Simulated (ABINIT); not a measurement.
HgS (Cinnabar), treated twice.

```cif
data_structure
_symmetry_space_group_name_H-M 'P 1'
_symmetry_Int_Tables_number 1
_cell_length_a 4.1450
_cell_length_b 4.1450
_cell_length_c 9.4960
_cell_angle_alpha 90.000
_cell_angle_beta 90.000
_cell_angle_gamma 120.000
_cell_volume 141.29
loop_
_atom_site_label
_atom_site_type_symbol
_atom_site_fract_x
_atom_site_fract_y
_atom_site_fract_z
_atom_site_occupancy
Hg1 Hg 0.71980 0.00000 0.66667 1
Hg2 Hg 0.00000 0.71980 0.33333 1
Hg3 Hg 0.28020 0.28020 0.00000 1
S4 S 0.48890 0.00000 0.16667 1
S5 S 0.00000 0.48890 0.83333 1
S6 S 0.51110 0.51110 0.50000 1
```

The cell and positions come from the Crystallography Open Database and are kept as given unless a step says otherwise. Spin-orbit coupling is left out unless a run names it.

The first (ABINIT, G0W0 on PBE, norm-conserving files, 3×3×2 mesh, 303 bands, screening to 130.6 eV, Godby-Needs plasmon pole) moved the gap on the mesh from 1.44 eV to 2.30 eV.

Q: What gap does the second give (ABINIT, evGW on PBE, norm-conserving files, 3×3×2 mesh, 303 bands, screening to 130.6 eV, Godby-Needs plasmon pole, carried to self-consistency)?

2.55 eV, that is +0.25 eV from the first. Updating W too weakens the screening and widens the gap further.

The 3×3×2 mesh is coarse for this cell, which bears on the long-range parts of exchange and screening.

In the updated screening the q = 0 part is built from Kohn-Sham bands under a rigid shift, the other q from the quasiparticle levels.

Wall times in the study that this comes from, which may hold more runs than are used here (ABINIT, PBE, HgS, 6 atoms, cutoff 29 Ha), all on 16 MPI ranks of Arm Neoverse N1, shared host:

| run | k-mesh | bands | screening cutoff | frequencies | runs | wall time |
| --- | --- | --- | --- | --- | --- | --- |
| SCF | 6×6×2 | – | – | – | 1 | 45 s |
| states at fixed density | 3×3×2 | 311 | – | – | 1 | 4.5 min |
| screening | 3×3×2 | 303 | 4.8 Ha | plasmon pole | 1 | 4.6 min |
| G0W0 self-energy | 3×3×2 | 303 | 4.8 Ha | plasmon pole | 1 | 20 s |
| screening, one cycle | 3×3×2 | 303 | 4.8 Ha | plasmon pole | 4 | 81 s to 3.8 min each |
| evGW self-energy, one cycle | 3×3×2 | 303 | 4.8 Ha | plasmon pole | 2 | 13 to 14 min each |

Each time is that of one step. Some steps read the files of earlier runs, which need not all be listed here.

[Paths, hosts, dates, memory and timing lines, banners, echoed tables and standing remarks are left out of the program output.]

[Logs are printed without paths, hosts, clocks, repeated set-up lines and the standing remarks that a program may print on its own settings, such as how far it seeks lower states.]

[Runs of the session that timed out or met a known fault of the program may be left out.]

[Hosts, paths, dates, database ids (printed as entryN), source tags and the programs' standing remarks are cut or masked in the printed files.]

[G0W0 gaps are taken among the corrected bands and points alone; a level outside them can change the order at an edge.]

[Where the unnamed code stands beside ABINIT at settings called matched, ABINIT's density can come from a denser mesh and the files from another edition; pairs whose starting gaps differed by over 0.03 eV were left out, so agreement reads better than it is.]
